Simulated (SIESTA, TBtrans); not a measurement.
# Transport through point contact of two Pt(111) tips, apexes (Pt and Pt) 2.66 Å apart as built, 3 x 3 cell, first of a series, part 3 of 3

The experiment to be met: the conductance histogram of clean platinum break junctions at 4.2 K has a large peak at 1.4 to 1.8 G0, from contacts of one atom (Measurement of the conductance of a hydrogen molecule (2002), arXiv cond-mat/0208407). How does the conductance change along a series of junctions, the first being point contact of two Pt(111) tips, apexes (Pt and Pt) 2.66 Å apart as built, 3 x 3 cell? The current runs along the third cell vector; the first and last atoms are layers of the leads.

SIESTA 5.4.2 and TBtrans 5.4.2; LDA, numerical atomic orbitals (SZP), PseudoDojo norm-conserving files converted to PSML; Green functions with half-infinite leads (the session's first sound run).

So far, conductance (G₀): step 4 (transmission at zero bias, case apex distance 2.66 Å) 1.88; step 6 (another cell, case apex distance 2.81 Å) 2.09; step 8 (another cell, case apex distance 3.21 Å) 2.32; step 10 (another cell, case apex distance 3.71 Å) 1.49; step 12 (another cell, case apex distance 4.31 Å) 0.430.

## (13) Self-consistent junction, 0 V, case apex distance 5.01 Å

This step: LDA, numerical atomic orbitals (SZP), PseudoDojo norm-conserving files converted to PSML; periodic run of the junction (SIESTA 5.4.2).

Changed here: apex distance 5.01 Å.

Contents of DEV.fdf:

```
SystemLabel DEV
NumberOfAtoms 71
NumberOfSpecies 1
%block ChemicalSpeciesLabel
  1 78 Pt
%endblock ChemicalSpeciesLabel
LatticeConstant 1.0 Ang
%block LatticeVectors
  8.421642 0.000000 0.000000
  4.210821 7.293356 0.000000
  0.000000 0.000000 27.701598
%endblock LatticeVectors
AtomicCoordinatesFormat Ang
%block AtomicCoordinatesAndAtomicSpecies
  0.000000 0.000000 1.146040 1
  1.403607 2.431119 1.146040 1
  2.807214 4.862237 1.146040 1
  2.807214 0.000000 1.146040 1
  4.210821 2.431119 1.146040 1
  5.614428 4.862237 1.146040 1
  5.614428 0.000000 1.146040 1
  7.018035 2.431119 1.146040 1
  8.421642 4.862237 1.146040 1
  1.403607 0.810373 3.438121 1
  2.807214 3.241491 3.438121 1
  4.210821 5.672610 3.438121 1
  4.210821 0.810373 3.438121 1
  5.614428 3.241491 3.438121 1
  7.018035 5.672610 3.438121 1
  7.018035 0.810373 3.438121 1
  8.421642 3.241491 3.438121 1
  9.825249 5.672610 3.438121 1
  2.807214 1.620746 5.730201 1
  4.210821 4.051864 5.730201 1
  5.614428 6.482983 5.730201 1
  5.614428 1.620746 5.730201 1
  7.018035 4.051864 5.730201 1
  8.421642 6.482983 5.730201 1
  8.421642 1.620746 5.730201 1
  9.825249 4.051864 5.730201 1
  11.228856 6.482983 5.730201 1
  4.210821 2.431119 8.022282 1
  5.614428 4.862237 8.022282 1
  7.018035 2.431119 8.022282 1
  5.614428 3.241491 10.199759 1
  5.614428 3.241491 15.209759 1
  4.210821 2.431119 17.387235 1
  5.614428 4.862237 17.387235 1
  7.018035 2.431119 17.387235 1
  2.807214 1.620746 19.679316 1
  4.210821 4.051864 19.679316 1
  5.614428 6.482983 19.679316 1
  5.614428 1.620746 19.679316 1
  7.018035 4.051864 19.679316 1
  8.421642 6.482983 19.679316 1
  8.421642 1.620746 19.679316 1
  9.825249 4.051864 19.679316 1
  11.228856 6.482983 19.679316 1
  0.000000 0.000000 21.971396 1
  1.403607 2.431119 21.971396 1
  2.807214 4.862237 21.971396 1
  2.807214 0.000000 21.971396 1
  4.210821 2.431119 21.971396 1
  5.614428 4.862237 21.971396 1
  5.614428 0.000000 21.971396 1
  7.018035 2.431119 21.971396 1
  8.421642 4.862237 21.971396 1
  1.403607 0.810373 24.263477 1
  2.807214 3.241491 24.263477 1
  4.210821 5.672610 24.263477 1
  4.210821 0.810373 24.263477 1
  5.614428 3.241491 24.263477 1
  7.018035 5.672610 24.263477 1
  7.018035 0.810373 24.263477 1
  8.421642 3.241491 24.263477 1
  9.825249 5.672610 24.263477 1
  2.807214 1.620746 26.555557 1
  4.210821 4.051864 26.555557 1
  5.614428 6.482983 26.555557 1
  5.614428 1.620746 26.555557 1
  7.018035 4.051864 26.555557 1
  8.421642 6.482983 26.555557 1
  8.421642 1.620746 26.555557 1
  9.825249 4.051864 26.555557 1
  11.228856 6.482983 26.555557 1
%endblock AtomicCoordinatesAndAtomicSpecies
XC.Functional LDA
XC.Authors PW92
PAO.BasisSize SZP
PAO.EnergyShift 0.01 Ry
PAO.SplitNorm 0.15
Mesh.Cutoff 300 Ry
ElectronicTemperature 300 K
Spin non-polarized
MaxSCFIterations 200
SCF.MustConverge true
SCF.DM.Tolerance 0.0001
SCF.H.Tolerance 0.001 eV
SCF.Mixer.Method Pulay
SCF.Mixer.Weight 0.05
SCF.Mixer.History 10
WriteMullikenPop 1
%block kgrid.MonkhorstPack
  4 0 0 0.0
  0 4 0 0.0
  0 0 2 0.0
%endblock kgrid.MonkhorstPack
%block TS.Elecs
  Left
  Right
%endblock TS.Elecs
%block TS.Elec.Left
  HS ELEC.TSHS
  chemical-potential Left
  semi-inf-direction -A3
  electrode-position 1
  bulk false
  Eta 0.0001 eV
  Out-of-core true
  tbt.Out-of-core false
%endblock TS.Elec.Left
%block TS.Elec.Right
  HS ELEC.TSHS
  chemical-potential Right
  semi-inf-direction +A3
  electrode-position end -1
  bulk false
  Eta 0.0001 eV
  Out-of-core true
  tbt.Out-of-core false
%endblock TS.Elec.Right
%block TS.ChemPots
  Left
  Right
%endblock TS.ChemPots
%block TS.ChemPot.Left
  mu V/2
  contour.eq
    begin
      C-Left
      T-Left
    end
%endblock TS.ChemPot.Left
%block TS.Contour.C-Left
  part circle
  from -120.0 eV + V/2 to -10 kT + V/2
  points 40
  method g-legendre
%endblock TS.Contour.C-Left
%block TS.Contour.T-Left
  part tail
  from prev to inf
  points 10
  method g-fermi
%endblock TS.Contour.T-Left
%block TS.ChemPot.Right
  mu -V/2
  contour.eq
    begin
      C-Right
      T-Right
    end
%endblock TS.ChemPot.Right
%block TS.Contour.C-Right
  part circle
  from -120.0 eV - V/2 to -10 kT - V/2
  points 40
  method g-legendre
%endblock TS.Contour.C-Right
%block TS.Contour.T-Right
  part tail
  from prev to inf
  points 10
  method g-fermi
%endblock TS.Contour.T-Right
TS.Elecs.Neglect.Principal true
TS.Contours.Eq.Pole 2.5 eV
%block TS.Contours.nEq
  neq
%endblock TS.Contours.nEq
%block TS.Contour.nEq.neq
  part line
  from -|V|/2 - 5 kT to |V|/2 + 5 kT
  delta 0.02 eV
  method mid-rule
%endblock TS.Contour.nEq.neq
SaveElectrostaticPotential true
DM.UseSaveDM true
SolutionMethod diagon
TS.HS.Save true
```

On the command line:

```console
OMP_NUM_THREADS=1 mpirun -n 4 siesta DEV.fdf > s5.scf0.out
```

The job ended after 16 min (4 MPI ranks of Arm Neoverse V1, shared host; peak memory 1.4 GiB).

The largest force on an atom between the electrode layers is 4.2 eV/Å, so this geometry lies far from its minimum at this level.

## (14) T(E) at 0 V, case apex distance 5.01 Å

This step: LDA, numerical atomic orbitals (SZP), PseudoDojo norm-conserving files converted to PSML; Hamiltonian of the periodic cell between leads' self-energies (TBtrans 5.4.2).

Contents of TBT.fdf:

```
TS.Voltage 0 eV
TBT.HS DEV.TSHS
%block TBT.k
  4 0 0 0.0
  0 4 0 0.0
  0 0 1 0.0
%endblock TBT.k
%block TBT.Contour.line
  from -1.02 eV to 1.02 eV
  delta 0.04 eV
  method mid-rule
%endblock TBT.Contour.line
TBT.T.Bulk true
TBT.DOS.Gf true
TBT.T.Eig 3
TBT.Elecs.Eta 0.0001 eV
%include DEV.fdf
```

On the command line:

```console
OMP_NUM_THREADS=1 mpirun -n 4 tbtrans TBT.fdf > s5.tbt0.out
```

Elapsed: 9.8 min, on 4 MPI ranks; peak memory 0.42 GiB.

One spin. The transmission by energy, zero at the Fermi level:

```tsv
energy (eV)	transmission
-1.000	0.0261
-0.920	0.0161
-0.880	0.0164
-0.800	0.00923
-0.720	0.0107
-0.640	0.0199
-0.600	0.0184
-0.520	0.0238
-0.440	0.0200
-0.360	0.0167
-0.320	0.0170
-0.240	0.0228
-0.160	0.0208
-0.120	0.0204
-0.040	0.0400
0.000	0.0512
0.040	0.0892
0.080	0.108
0.120	0.0968
0.160	0.0794
0.240	0.0664
0.320	0.0548
0.360	0.0518
0.440	0.0521
0.520	0.0509
0.600	0.0548
0.640	0.0599
0.720	0.0642
0.800	0.0664
0.880	0.0689
0.920	0.0706
1.000	0.0750
```

The conductance is 0.0592 G0, 0.032 times that of the case apex distance 2.66 Å. That is a thermal mean; T at the Fermi level itself gives 0.0512 G0. The largest eigenchannels at the Fermi level pass 0.049, 0.0011 and 6.4e-4 (means over the transverse mesh).

## (15) Comparing the runs

The runs compared:

```tsv
case	conductance (G₀)
apex distance 2.66 Å	1.879
apex distance 2.81 Å	2.094
apex distance 3.21 Å	2.317
apex distance 3.71 Å	1.493
apex distance 4.31 Å	0.4304
apex distance 5.01 Å	0.05923
```

The runs together. Table of transmission by energy, zero at the Fermi level:

```tsv
energy (eV)	apex distance 2.66 Å	apex distance 2.81 Å	apex distance 3.21 Å	apex distance 3.71 Å	apex distance 4.31 Å	apex distance 5.01 Å
-1.000	2.17	1.43	0.809	0.802	0.234	0.0261
-0.920	2.22	1.70	1.06	0.785	0.167	0.0161
-0.840	2.64	2.23	1.10	0.492	0.130	0.0115
-0.800	2.74	2.50	0.999	0.399	0.107	0.00923
-0.760	2.73	2.42	0.975	0.385	0.103	0.00902
-0.680	2.41	2.56	1.60	0.580	0.169	0.0148
-0.600	2.65	2.61	1.94	0.740	0.195	0.0184
-0.520	2.14	1.90	1.22	0.622	0.213	0.0238
-0.440	2.29	1.94	1.14	0.540	0.174	0.0200
-0.360	2.51	2.20	1.14	0.493	0.150	0.0167
-0.280	2.61	2.57	1.49	0.589	0.169	0.0186
-0.200	2.53	2.70	1.84	0.734	0.210	0.0240
-0.120	2.34	2.60	2.17	0.806	0.194	0.0204
-0.040	1.87	2.12	2.51	1.53	0.390	0.0400
0.000	1.81	2.01	2.29	1.70	0.454	0.0512
0.040	1.78	2.00	2.34	1.54	0.506	0.0892
0.120	2.27	2.27	1.46	0.891	0.447	0.0968
0.200	1.92	1.62	1.14	0.842	0.430	0.0719
0.280	1.26	1.17	1.01	0.751	0.349	0.0593
0.360	1.15	1.10	0.944	0.667	0.299	0.0518
0.440	1.09	1.06	0.911	0.640	0.290	0.0521
0.520	1.09	1.05	0.886	0.616	0.279	0.0509
0.600	1.09	1.04	0.884	0.628	0.292	0.0548
0.680	1.08	1.05	0.915	0.675	0.326	0.0629
0.760	1.07	1.04	0.913	0.681	0.334	0.0660
0.840	1.07	1.04	0.911	0.683	0.337	0.0674
0.920	1.07	1.04	0.917	0.695	0.348	0.0706
1.000	1.08	1.04	0.928	0.714	0.364	0.0750
```

## (16) The series

This step: conductance over a series of junctions (SIESTA post-processed).

The members are gathered to read the trend.

Conductance against apex distance:

```tsv
apex distance (Å)	conductance (G0 = 2e²/h, a cell)
2.660	1.88
2.810	2.09
3.210	2.32
3.710	1.49
4.310	0.430
5.010	0.0592
```

## (17) Results

| Quantity | Value |
| --- | --- |
| conductance, apex distance 2.66 Å | 1.88 G₀ |
| conductance, apex distance 5.01 Å | 0.0592 G₀ |

**Reading.** The conductance goes from 1.88 to 0.0592 G0 as the apex distance goes from 2.66 to 5.01 Å, not monotonically: its largest value, 2.32 G0, lies at 3.21 and its least, 0.0592 G0, at 5.01. Against the experiment, the case apex distance 2.81 Å gives 2.09 G0, which is higher. A histogram averages over many geometries, of which this is one. The geometry stands as built, unrelaxed; at zero bias the first case bears forces up to 2.4 eV/Å on atoms away from the electrode layers. The gap nears the reach of the confined orbitals, which cut the vacuum tails short, so tunnelling comes out too weak there. The lower face lies in the electrode layer itself, so the junction's own Hamiltonian is kept there and the leads enter by their self-energies alone. In the case apex distance 4.31 Å T(E) doesn't run one way near the Fermi level; it lies from 0.26 to 0.51 within 0.08 eV. The transverse mesh and the energy step were not refined, so the conductance is not shown to be converged. Spin-orbit coupling is left out. Of the session's 20 records, 6 are not shown: repeated electrode runs and relaxations, cycles of the same form as earlier ones, some side tests of settings, or summaries that rest on unsound runs.

[Logs are printed without paths, hosts, clocks, repeated set-up lines and the standing remarks that a program may print on its own settings, such as how far it seeks lower states.]

[Hosts, paths, dates, database ids (printed as entryN), source tags and the programs' standing remarks are cut or masked in the printed files.]
